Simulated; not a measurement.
# GaP (F-43m): Ga_i (4-fold void), q = +2, part 2 of 2

Wanted: the geometry of Ga_i (4-fold void) at charge +2 in GaP (F-43m), and the states that it brings. We take a cell of 54 host atoms with 1 Ga put in.

Plane-wave PAW DFT, r2SCAN and HSE06; relaxation and single points of a defect supercell at fixed charge in a uniform background.

So far. Step 3 (Single point): The largest moments in the atoms' spheres: Ga55 0.21, P22 0.03, P24 0.03, P36 0.03, P40 0.03, P52 0.03 μB.

## Step 4: Levels and charges at this geometry, HSE06

Level of this step: plane-wave PAW DFT, HSE06; single point of a supercell at fixed charge in a uniform background; PAW set soft_1.

Exact exchange opens the gap and lessens the self-interaction that spreads bound carriers; this run is a single point, since a relaxation would cost many times more. This run also reports how far each state near the gap is spread, and the spin density at the nuclei.

Contents of qp2_M1.hybm/input.yaml:

```yaml
crystal:
  checkpoint: "../qp2_M1.relax.run"
  host: checkpoint
total_charge: 2
basis:
  ecutwfc: 420
  xc_grid: 2
hamiltonian:
  xc: hse06
  pseudopotentials: { kind: paw, paw: { folder: soft_1 } }
kpoints:
  mp_grid: { grid: [2, 2, 2], shift: [0.5, 0.5, 0.5] }
magnetization:
  spin_polarized: true
  initial_magnetization: 1
  spin_locking: { lock_magnetization: hard }
scf:
  occupations: { method: fixed }
  max_iter: 80
output:
  forces: true
  charged_corrections:
    epsilon: 10.68
    static_epsilon: 12.72
    defect_position: [0.75, 0.083333, 0.75]
  eigenvalues: true
  eigenstates: { localisation: true }
  efg: {}
checkpoint:
  write: "../qp2_M1.hybm.run"
  compress: false
  write_wavefunctions: false
  write_every: 100000
```

Started as:

```sh
> dft run input.yaml --threads 32 --pin off --max-ram 84787MiB --backend cuda --events-out ev --progress --plain --runs-dir out --max-vram 78GiB
```

Numbers of over 12 decimals in the logs are rounded to 6 here.

The program printed:

```text
[...]
davidson cushion auto → on  (no smearing: the cushion is to keep the highest requested band from converging to the state above it; pin scf.eigensolver.cushion to override)
[...]
Crystal: 55 atoms, lattice volume = 1093.658 Å³
Basis set: ecut = 420 eV, 21331 PW (Γ), exchange–correlation on 160×160×160 points (8 copies of the dense FFT grid, shifted against one another)
Bands: 304, of which v1, the nominal top of the filled ones, is band 249 counted from 1 (248 counted from 0)
Symmetry: 1 space group operations
[...]
k-points: 4 of 8 (time reversal used)
[...]
Starting moments: Σ|m| = 1 μB on 1 of 55 sites
[...]
iter 1 solved again at ethr=4.68e-3 eV; its pass at ethr=1.00e-1 eV (dr2=2.33e1 eV) is discarded
[...]
Absolute magnetization: 1.0865 μB (∫|ρ↑−ρ↓|, with the PAW one-centre terms)
[...]
Per-site moments (μB) at R_I (Å): [(0.00292236, 0.967363), (0.00225407, 0.966302), (0.00301451, 0.967235), [... 6 left out ...]
Free energy (F): -126392.028338 eV
Frozen-core exchange: fock
[...]
Internal energy: -126392.028338 eV  (E = F + TS)
E sigma→0 (E₀):  -126392.028338 eV
Fermi energy:    7.136207 (↑ 7.136207, ↓ 6.711375) eV
[...]
--- Forces (eV/Å), atoms counted from 1 ---
  atom   1  Ga     0.00702274     0.00853306     0.00733499
  atom   2  P     -0.00119432     0.00399537    -0.00343125
  [... 2 atoms left out ...]
  atom   5  Ga    -0.05877028     0.06247120     0.05670527
  [... 1 atom left out ...]
  [... 49 more lines of this table ...]
  max |Σ_I F_I| component: 1.95e-4 eV/Å
[...]
E_corr1          = +0.755944  (monopole, q²α_M/2εL)
[...]
--- Band table (eV; the first three rows and the last of 8) ---
[...]
[key lines of the parts left out:]
Magnetization: 1.0000 μB (249.0000 up, 248.0000 down)
```

Run time: 39 s. Hardware: 1 × NVIDIA GB200 with 32 threads of Arm Neoverse V2, shared host; peak memory 5.4 GiB; 5.2 min of CPU time.

Under HSE06 at a 2×2×2 shifted mesh the largest force component on this structure is 0.07 eV/Å.

Under HSE06 at the first k-point of a 2×2×2 shifted mesh, the highest filled state is spin down, spread over 42 of 55 atoms, and the lowest empty one, 0.56 eV above it, is spin down, spread over 12 of 55 atoms.

The largest moments in the atoms' spheres: Ga55 0.23, P22 0.03, P36 0.03, P24 0.03, P52 0.03, P40 0.03 μB.

Isotropic hyperfine couplings from the contact spin densities (Fermi contact term with core polarisation, no dipolar part), the largest:

| atom | isotope | distance from the centre (Å) | contact spin density (e/Å³) | A (MHz) |
| --- | --- | --- | --- | --- |
| Ga55 | 69Ga | 0.01 | 34.7 | 5532.3 |
| Ga47 | 69Ga | 2.56 | 1.18 | 188.4 |
| Ga37 | 69Ga | 2.56 | 1.16 | 185.0 |
| Ga5 | 69Ga | 2.55 | 1.14 | 181.9 |
| Ga41 | 69Ga | 2.55 | 1.00 | 160.1 |

From the caveats of place-levels on the HSE06 run of this state at a 2×2×2 shifted mesh, each cut to its opening words:

- charge +2 (1 μB): how wide its charge is, is not read beside other atoms or cores, and a band state would take no correction
- charge +2 (1 μB): its alignment with the host at atomic sites is doubtful: the mean over the far sites moves by -0.0659 eV from their farther parts to their nearer, more than [...]
- charge +2 (1 μB): it set out from the moments of a save, which an earlier run chose
- charge +2 (1 μB): flagged: stability check not made

## Step 5: Results

```
charge                                                                 : +2
total moment                                                           : 1.00 μB, locked in the input
energy gained in the first finished relaxation of this state as set up : 2.15 eV, from the start as set up
largest displacement from the places given at the start (r2SCAN)       : 0.20 Å
neighbours of Ga55 (r2SCAN)                                            : Ga 2.55, Ga 2.55, Ga 2.55, Ga 2.56, P 2.73, P 2.74, P 2.74, P 2.75, P 2.75, P 2.76 Å
correction by place-levels, image charge and alignment (HSE06)         : 1.03 eV
states at the filling edge (r2SCAN, 2×2×2 shifted mesh)                : highest filled above lowest empty
largest moment in an atom's sphere (r2SCAN, 2×2×2 shifted mesh)        : 0.21 μB on Ga55, 0.0 Å from the centre
highest filled state at the first k-point (HSE06, 2×2×2 shifted mesh)  : spin down, spread over 42 of 55 atoms
lowest empty state at the first k-point (HSE06, 2×2×2 shifted mesh)    : 0.56 eV above it, spin down, spread over 12 of 55 atoms
largest moment in an atom's sphere (HSE06, 2×2×2 shifted mesh)         : 0.23 μB on Ga55, 0.0 Å from the centre
largest contact hyperfine coupling (HSE06, 2×2×2 shifted mesh)         : 5532 MHz (69Ga, Ga55)
```

**Reading.** At charge +2 the cell relaxes by 2.15 eV from its start (a figure that depends in part on that start) in its first finished relaxation; after the last one (r2SCAN) atoms stand up to 0.20 Å from the places given at the start; at the first k-point (HSE06, 2×2×2 shifted mesh) the highest filled state is spread over 42 of 55 atoms and the lowest empty one lies 0.56 eV above it. place-levels (HSE06) holds charge +2 at 1 μB, and puts (+3/+2) at -0.14 eV (with band filling) and (+2/+1) at 0.15 eV above the valence top, with a gap of 2.29 eV. The energy fell by 2.147 eV from the randomly displaced start; against the sites as typed, Ga47 ends farthest off, by 0.20 Å, once the mean shift is taken out. Under r2SCAN at a 2×2×2 shifted mesh, the highest filled level lies above the lowest empty one, over k-points or spin channels, which fixed occupations don't describe. Under r2SCAN at a 2×2×2 shifted mesh, the place-levels run that reads this state adds a band-filling term of -0.09 eV, which it does where it finds carriers beyond a band edge of the host. Keep in mind (r2SCAN results): r2SCAN makes the gap too small and tends to spread out bound carriers.

[Logs are printed without paths, hosts, clocks, repeated set-up lines and the standing remarks that a program may print on its own settings, such as how far it seeks lower states.]

[Hosts, paths, dates, database ids (printed as entryN), source tags and the programs' standing remarks are cut or masked in the printed files.]

[A defect's name tells the site on which it was built; relaxed atoms can leave that site.]

[For some hosts the program warned that the k-mesh of the response run may be too coarse for force constants and the static dielectric constant; such warnings are not shown here.]
